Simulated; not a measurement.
# Cost against accuracy in the optics of Ba

Aim: to see which settings the spectrum of Ba depends on, and what each costs. The cell comes from an older database entry, whose edges can differ from later determinations, mostly by under a per cent.

Main program and level: unnamed code; DFT, PBE, plane-wave PAW, default files, scalar-relativistic, independent-particle optical response without local fields.

The database entry behind the starting cell differs from later determinations by our own check (0.1 to 0.3 % short, probably kX units), so it need not match the best structure at ambient conditions.

## 1. The structure

The structure is cubic, space group Im-3m (No. 229). Conventional cell: a = 5.013 Å, b = 5.013 Å, c = 5.013 Å, α = 90.00°, β = 90.00°, γ = 90.00°. Nearest to Ba lie 8 Ba at 4.34 Å.

Structure file:

```cif
data_structure
_symmetry_space_group_name_H-M 'Im-3m'
_symmetry_Int_Tables_number 229
_cell_length_a 5.0130
_cell_length_b 5.0130
_cell_length_c 5.0130
_cell_angle_alpha 90.000
_cell_angle_beta 90.000
_cell_angle_gamma 90.000
_cell_volume 125.98
loop_
_atom_site_label
_atom_site_type_symbol
_atom_site_symmetry_multiplicity
_atom_site_Wyckoff_symbol
_atom_site_fract_x
_atom_site_fract_y
_atom_site_fract_z
_atom_site_occupancy
Ba1 Ba 2 a 0.00000 0.00000 0.00000 1
```

## 2. Spectrum

The spectrum is a sum over vertical transitions between filled and empty bands at the fixed density, so many empty bands are needed.

File input.yaml:

```yaml
crystal:
  lattice:
    - [-2.5065, 2.5065, 2.5065]
    - [2.5065, -2.5065, 2.5065]
    - [2.5065, 2.5065, -2.5065]
  atoms:
    - { symbol: Ba, position: [0.0, 0.0, 0.0] }
kpoints:
  mp_grid: { grid: [8, 8, 8] }
scf:
  occupations: { method: fermi_dirac, width: 0.05 }
hamiltonian:
  xc: pbe
  pseudopotentials: { kind: paw }
output:
  optics:
    e_range: [0, 20]
    de: 0.05
    sigma: 0.15
    drude_damping: 0.03
    nscf_kmesh: { grid: [10, 10, 10] }
    bands: { spectra_wanted_up_to: 20 }
```

Started as:

```sh
> dft run input.yaml --threads 4 --pin off --max-ram 8192MiB --backend cpu --events-out ev --progress --plain --runs-dir out
```

Numbers of over 12 decimals in the logs are rounded to 6 here.

The log of the run:

```text
[...]
Crystal: 1 atoms, lattice volume = 62.989 Å³
Basis set: ecut = 420 eV, 1253 PW (Γ)
Bands: 9, of which v1, the nominal top of the filled ones, is band 5 counted from 1 (4 counted from 0)
[...]
Space group: Im-3m (ITA 229), of the structure as read, at distance tolerance 4.0e-5 Å
k-points: 29 of 512
[...]
preconditioner: auto → none  [insulator: Δε(μ)=0.213 eV  Ē_g=2.784 eV  σ=0.050 eV  W_gap=0.75  n_scr=12 (ndim 8)  ℏωp=6.6 eV  f_vac=0.000  D(μ)=0.86/eV (n_scr^D=0)  ε∞_Penn≈6.6]
[...]
SCF 1 converged in 6 iterations: F = -5949.548877 eV  dr2 = 8.63e-12
[...]
SCF converged after 6 iterations
Free energy (F): -5949.548877 eV
[...]
Fermi energy:    5.816917 eV
[...]
(head of the table of spectra)
# intraband_term = drude
# n_periodic_directions = 3
# eps1_interband_at_0(xx yy zz xy xz yz) = 63.035125 63.035125 63.035125 0.000000 -0.000000 0.000000
# eps1_interband_at_0_completed(xx yy zz) = 63.038923 63.038923 63.038923
# k_sum = mesh_cells
# eps2_relative_error = 0.0022
# drude_weight_relative_error = 0.0052
# eps1_interband_at_0_relative_error = 0.0085
# f_sum_interband_n_eff(xx yy zz) = 9.822014 9.822014 9.822014
# f_sum_interband_n_eff_momentum_only(xx yy zz) = 8.328022 8.328022 8.328022
# fermi_ev = 5.828292
# fermi_mp_grid = 10 10 10
# fermi_mp_shift = 0 0 0
# occupation_method = fermi_dirac
# smearing_width_ev = 5e-2
# drude_damping_ev = 3e-2
# drude_plasma_energy_squared_ev2(xx yy zz xy xz yz) = 7.742909 7.742909 7.742909 0.000000 -0.000000 0.000000
# drude_plasma_energy_ev(xx yy zz) = 2.782608 2.782608 2.782608
# f_sum_intraband_n_eff(xx yy zz) = 0.353714 0.353714 0.353714
# f_sum_n_eff(xx yy zz) = 10.175728 10.175728 10.175728 of n_electrons = 10.000000
```

The job ended after 8.5 s (4 threads of Arm Neoverse V1, shared host; peak memory 0.94 GiB).

Numbers from this step:

```
main peak of the optical conductivity above 1 eV, first axis : 14.71 eV
centre of weight of the strongest loss peak in the window    : 6.736 eV
Drude plasma energy, first axis                              : 2.783 eV
bands summed                                                 : 39
spectra valid up to                                          : 24.10 eV
program's estimate of the k-sum error in Im epsilon          : 0.22 %
electrons in the f-sum                                       : 10.18
```

The Im ε, any direction by photon energy; read off at these points:

```tsv
photon energy (eV)	Im ε, any direction
0.6	38.1
1.0	25.0
2.0	10.3
3.0	2.25
4.0	2.03
5.0	1.29
6.0	0.842
7.0	0.263
8.0	0.167
9.0	0.118
10.0	0.0837
11.0	0.0284
12.0	0.0399
13.0	0.0294
14.0	0.533
14.7	4.56
15.0	3.57
16.0	1.20
17.0	2.26
18.0	2.04
19.0	0.811
20.0	1.16
```

The Im ε, any direction has its highest peak at 0.55 eV.

## 3. Functional LDA

The cell stays as it is, so only the potential changes with the functional.

This step: DFT, LDA, plane-wave PAW, default files, scalar-relativistic, independent-particle optical response without local fields.

Edit input.yaml of step 2 so:

```diff
@@ -12,3 +12,3 @@
 hamiltonian:
-  xc: pbe
+  xc: lda
   pseudopotentials: { kind: paw }
```

The log of the run:

```text
[...]
Crystal: 1 atoms, lattice volume = 62.989 Å³
Basis set: ecut = 420 eV, 1253 PW (Γ)
Bands: 9, of which v1, the nominal top of the filled ones, is band 5 counted from 1 (4 counted from 0)
[...]
k-points: 29 of 512
[...]
SCF 1 converged in 7 iterations: F = -5779.549138 eV  dr2 = 4.38e-14
[...]
SCF converged after 7 iterations
Free energy (F): -5779.549138 eV
[...]
Fermi energy:    5.588380 eV
[...]
(head of the table of spectra)
# intraband_term = drude
# n_periodic_directions = 3
[...]
# eps1_interband_at_0_completed(xx yy zz) = 64.095975 64.095975 64.095975
# k_sum = mesh_cells
# eps2_relative_error = 0.0022
# drude_weight_relative_error = 0.0061
# eps1_interband_at_0_relative_error = 0.0097
# f_sum_interband_n_eff(xx yy zz) = 9.836662 9.836662 9.836662
# f_sum_interband_n_eff_momentum_only(xx yy zz) = 8.347949 8.347949 8.347949
# fermi_ev = 5.594094
# fermi_mp_grid = 10 10 10
# fermi_mp_shift = 0 0 0
# occupation_method = fermi_dirac
# smearing_width_ev = 5e-2
# drude_damping_ev = 3e-2
[...]
# drude_plasma_energy_ev(xx yy zz) = 2.733335 2.733335 2.733335
# f_sum_intraband_n_eff(xx yy zz) = 0.341298 0.341298 0.341298
# f_sum_n_eff(xx yy zz) = 10.177961 10.177961 10.177961 of n_electrons = 10.000000
```

It took 8.8 s on 4 threads; peak memory 0.94 GiB; 33 s of CPU time.

Numbers from this step:

* main peak of the optical conductivity above 1 eV, first axis: 14.67 eV
* centre of weight of the strongest loss peak in the window: 6.727 eV
* Drude plasma energy, first axis: 2.733 eV
* spectra valid up to: 24.00 eV

The Im ε has structure finer than the step of the table below, so its rows give means over 0.5 eV, whole bins alone (the curve runs from 0.3 to 20 eV). Peaks (eV: height): base run 0.55: 38.1; functional LDA 0.60: 40.3.

The runs together. Table of Im ε by photon energy; means over each step:

```tsv
photon energy (eV)	base run	functional LDA
1.0	25.6	26.5
1.5	16.2	16.5
2.0	10.1	10.9
2.5	5.32	5.51
3.0	2.42	2.30
3.5	2.41	2.56
4.0	2.10	1.97
4.5	1.80	1.78
5.0	1.26	1.18
5.5	0.663	0.646
6.0	0.803	0.751
6.5	0.411	0.390
7.0	0.276	0.259
7.5	0.212	0.192
8.0	0.166	0.138
8.5	0.120	0.105
9.0	0.118	0.106
9.5	0.137	0.128
10.0	0.0913	0.0779
10.5	0.0392	0.0323
11.0	0.0332	0.0255
11.5	0.0610	0.0639
12.0	0.0407	0.0461
12.5	0.0283	0.0316
13.0	0.0276	0.0308
13.5	0.0384	0.0446
14.0	0.532	0.566
14.5	3.11	3.47
15.0	3.53	3.48
15.5	1.44	1.30
16.0	1.18	1.28
16.5	1.83	1.90
17.0	2.26	2.34
17.5	3.18	3.25
18.0	1.99	1.71
18.5	0.735	0.742
19.0	0.794	0.743
19.5	0.863	0.940
```

The conductivity's main peak above 1 eV stays at 14.7 eV, the Drude plasma energy along the first axis goes from 2.78 to 2.73 eV and the centre of weight of the strongest loss peak hardly moves (6.736 to 6.727 eV), at about the same cost.

## 4. Functional r2SCAN

Against step 2, at the same geometry, the functional and the cutoff change.

One rung up from the GGA: a meta-GGA.

This step: DFT, r2SCAN, plane-wave PAW, default files, scalar-relativistic, independent-particle optical response without local fields.

Edit input.yaml of step 3 so:

```diff
@@ -12,3 +12,3 @@
 hamiltonian:
-  xc: lda
+  xc: r2scan
   pseudopotentials: { kind: paw }
```

Total energies of two functionals don't compare. The cutoff isn't typed and follows the default for these files.

The log of the run:

```text
[...]
Crystal: 1 atoms, lattice volume = 62.989 Å³
Basis set: ecut = 500 eV, 1553 PW (Γ), exchange–correlation on 128×128×128 points (64 copies of the dense FFT grid, shifted against one another)
Bands: 9, of which v1, the nominal top of the filled ones, is band 5 counted from 1 (4 counted from 0)
[...]
k-points: 29 of 512
[...]
SCF 1 converged in 8 iterations: F = -5964.466349 eV  dr2 = 3.97e-14
[...]
SCF converged after 8 iterations
Free energy (F): -5964.466349 eV
[...]
Fermi energy:    5.886216 eV
[...]
(head of the table of spectra)
# intraband_term = drude
# n_periodic_directions = 3
[...]
# eps1_interband_at_0_completed(xx yy zz) = 56.882286 56.882286 56.882286
# k_sum = mesh_cells
# eps2_relative_error = 0.0058
# drude_weight_relative_error = 0.0058
# eps1_interband_at_0_relative_error = 0.0093
# f_sum_interband_n_eff(xx yy zz) = 10.293344 10.293344 10.293344
# f_sum_interband_n_eff_momentum_only(xx yy zz) = 7.879886 7.879886 7.879886
# fermi_ev = 5.901085
# fermi_mp_grid = 10 10 10
# fermi_mp_shift = 0 0 0
# occupation_method = fermi_dirac
# smearing_width_ev = 5e-2
# drude_damping_ev = 3e-2
[...]
# drude_plasma_energy_ev(xx yy zz) = 3.007644 3.007644 3.007644
# f_sum_intraband_n_eff(xx yy zz) = 0.413239 0.413239 0.413239
# f_sum_n_eff(xx yy zz) = 10.706584 10.706584 10.706584 of n_electrons = 10.000000
```

Elapsed: 15 s, on 4 threads; peak memory 0.88 GiB; 57 s of CPU time.

This step gave:

| Property | Result |
| --- | --- |
| main peak of the optical conductivity above 1 eV, first axis | 18.55 eV |
| centre of weight of the strongest loss peak in the window | 7.058 eV |
| Drude plasma energy, first axis | 3.008 eV |
| spectra valid up to | 25.68 eV |
| program's estimate of the k-sum error in Im epsilon | 0.58 % |
| electrons in the f-sum | 10.71 |

The runs together. Table of Im ε by photon energy; read off at these points:

```tsv
photon energy (eV)	base run	functional r2SCAN
0.6	38.1	31.2
1.0	25.0	23.1
2.0	10.3	9.82
3.0	2.25	3.84
4.0	2.03	2.89
5.0	1.29	1.75
6.0	0.842	0.766
7.0	0.263	0.389
8.0	0.167	0.238
9.0	0.118	0.149
10.0	0.0837	0.142
11.0	0.0284	0.0624
12.0	0.0399	0.0579
13.0	0.0294	0.0258
14.0	0.533	0.0217
14.7	4.56	0.678
15.0	3.57	1.20
16.0	1.20	2.12
17.0	2.26	1.40
18.0	2.04	2.23
19.0	0.811	1.73
20.0	1.16	0.859
```

The conductivity's main peak above 1 eV, at 14.7 eV before, now lies at 18.6 eV, the Drude plasma energy along the first axis goes from 2.78 to 3.01 eV and the centre of weight of the strongest loss peak goes from 6.74 to 7.06 eV, at 1.8 times the base run's time.

## 5. Spin-orbit coupling

Spin-orbit coupling splits p, d and f bands, most on heavy atoms, and doubles the states to solve for.

This step: DFT, PBE, plane-wave PAW, default files, with spin-orbit coupling, independent-particle optical response without local fields.

Edit input.yaml of step 4 so:

```diff
@@ -12,4 +12,7 @@
 hamiltonian:
-  xc: r2scan
-  pseudopotentials: { kind: paw }
+  xc: pbe
+  pseudopotentials: { kind: paw_fr }
+magnetization:
+  noncollinear: true
+  spin_orbit: true
 output:
```

The log of the run:

```text
[...]
Crystal: 1 atoms, lattice volume = 62.989 Å³
Basis set: ecut = 420 eV, 1253 PW (Γ)
Bands: 18, of which v1, the nominal top of the filled ones, is band 10 counted from 1 (9 counted from 0)
[...]
k-points: 29 of 512
[...]
SCF 1 converged in 8 iterations: F = -5954.308659 eV  dr2 = 3.37e-13
[...]
SCF converged after 8 iterations
Magnetization: |M| = 0.0000 μB,  M = (+0.0000, +0.0000, +0.0000) μB
[...]
Free energy (F): -5954.308659 eV
[...]
Fermi energy:    5.814921 eV
[...]
(head of the table of spectra)
# intraband_term = drude
# n_periodic_directions = 3
[...]
# eps1_interband_at_0_completed(xx yy zz) = 68.481970 68.481970 68.481970
# k_sum = mesh_cells
# eps2_relative_error = 0.0021
# drude_weight_relative_error = 0.0054
# eps1_interband_at_0_relative_error = 0.0093
# f_sum_interband_n_eff(xx yy zz) = 9.835405 9.835405 9.835405
# f_sum_interband_n_eff_momentum_only(xx yy zz) = 8.321469 8.321469 8.321469
# fermi_ev = 5.824472
# fermi_mp_grid = 10 10 10
# fermi_mp_shift = 0 0 0
# occupation_method = fermi_dirac
# smearing_width_ev = 5e-2
# drude_damping_ev = 3e-2
[...]
# drude_plasma_energy_ev(xx yy zz) = 2.734943 2.734943 2.734943
# f_sum_intraband_n_eff(xx yy zz) = 0.341700 0.341700 0.341700
# f_sum_n_eff(xx yy zz) = 10.177105 10.177105 10.177105 of n_electrons = 10.000000
```

Elapsed: 84 s, on 4 threads; peak memory 1.8 GiB; 5.5 min of CPU time.

This step gave:

| Item | Value |
| --- | --- |
| main peak of the optical conductivity above 1 eV, first axis | 17.02 eV |
| centre of weight of the strongest loss peak in the window | 6.733 eV |
| Drude plasma energy, first axis | 2.735 eV |
| bands summed | 78 |
| spectra valid up to | 24.12 eV |
| program's estimate of the k-sum error in Im epsilon | 0.21 % |
| electrons in the f-sum | 10.18 |

The runs together. The Im ε by photon energy; read off at these points:

```tsv
photon energy (eV)	base run	spin-orbit coupling
0.50	37.2	37.9
1.00	25.0	25.1
1.50	16.0	16.0
2.00	10.3	10.2
2.50	5.47	5.39
3.00	2.25	2.28
3.50	2.69	2.63
4.00	2.03	2.04
4.50	1.86	1.85
5.00	1.29	1.32
5.50	0.578	0.565
6.00	0.842	0.861
6.50	0.391	0.398
7.00	0.263	0.271
7.50	0.211	0.214
8.00	0.167	0.175
8.50	0.118	0.121
9.00	0.118	0.120
9.50	0.136	0.133
10.00	0.0837	0.0877
10.50	0.0381	0.0392
11.00	0.0284	0.0278
11.50	0.0646	0.0653
12.00	0.0399	0.0405
12.50	0.0274	0.0277
13.00	0.0294	0.0369
13.50	0.0248	0.573
14.00	0.533	2.99
14.50	3.36	2.07
14.70	4.56	1.40
15.00	3.57	0.651
15.50	1.42	1.23
16.00	1.20	2.49
16.50	1.81	2.66
17.00	2.26	3.14
17.50	3.40	1.05
18.00	2.04	1.01
18.50	0.698	1.20
19.00	0.811	1.89
19.50	0.804	0.978
20.00	1.16	0.797
```

The conductivity's main peak above 1 eV, at 14.7 eV before, now lies at 17.0 eV, the Drude plasma energy along the first axis goes from 2.78 to 2.73 eV and the centre of weight of the strongest loss peak hardly moves (6.736 to 6.733 eV), at 9.9 times the base run's time.

## 6. The ladder

Times are for 4 threads of Arm Neoverse V1, shared host. The series side by side:

```tsv
no.	run	Drude plasma energy, first axis (eV)	main peak of the optical conductivity above 1 eV, first axis (eV)	centre of weight of the strongest loss peak in the window (eV)	time	memory (GiB)
1	spectrum	2.783	14.71	6.736	8.5 s	0.94
2	functional LDA	2.733	14.67	6.727	8.8 s	0.94
3	functional r2SCAN	3.008	18.55	7.058	15 s	0.88
4	spin-orbit coupling	2.735	17.02	6.733	84 s	1.8
```

## 7. Results

| Item | Value |
| --- | --- |
| main peak of the optical conductivity above 1 eV, first axis | 14.7 eV |
| Drude plasma energy, first axis | 2.78 eV |
| centre of weight of the strongest loss peak in the window, first axis | 6.74 eV |

**Reading.** The Drude plasma energy along the first axis moves most in “functional r2SCAN” (+8 %), “functional LDA” (-2 %) and “spin-orbit coupling” (-2 %). Along x the bare Drude plasma energy is 2.8 eV; Re ε first rises through zero at 6.60 eV, higher, since interband strength adds to the carriers'. Across the runs of step 6 the Drude plasma energy, first axis runs from 2.73 eV (functional LDA) to 3.01 eV (functional r2SCAN), while the wall time spans a factor of 9.9. In the base run ε includes the program's bounded estimate of what the bands above those summed add. The carriers' damping of 0.03 eV is typed, not computed; at 0.8 eV the carriers give 1 % of Im ε along the first axis; the rest comes from the sum over bands, which at low energy also holds close bands and the noise of the mesh. Spin-orbit coupling is left out of the base run although heavy atoms are present. The Fermi-Dirac width of 0.05 eV acts as an electron temperature of 580 K in the carriers' term.

[Logs are printed without paths, hosts, clocks, repeated set-up lines and the standing remarks that a program may print on its own settings, such as how far it seeks lower states.]

[Hosts, paths, dates, database ids (printed as entryN), source tags and the programs' standing remarks are cut or masked in the printed files.]
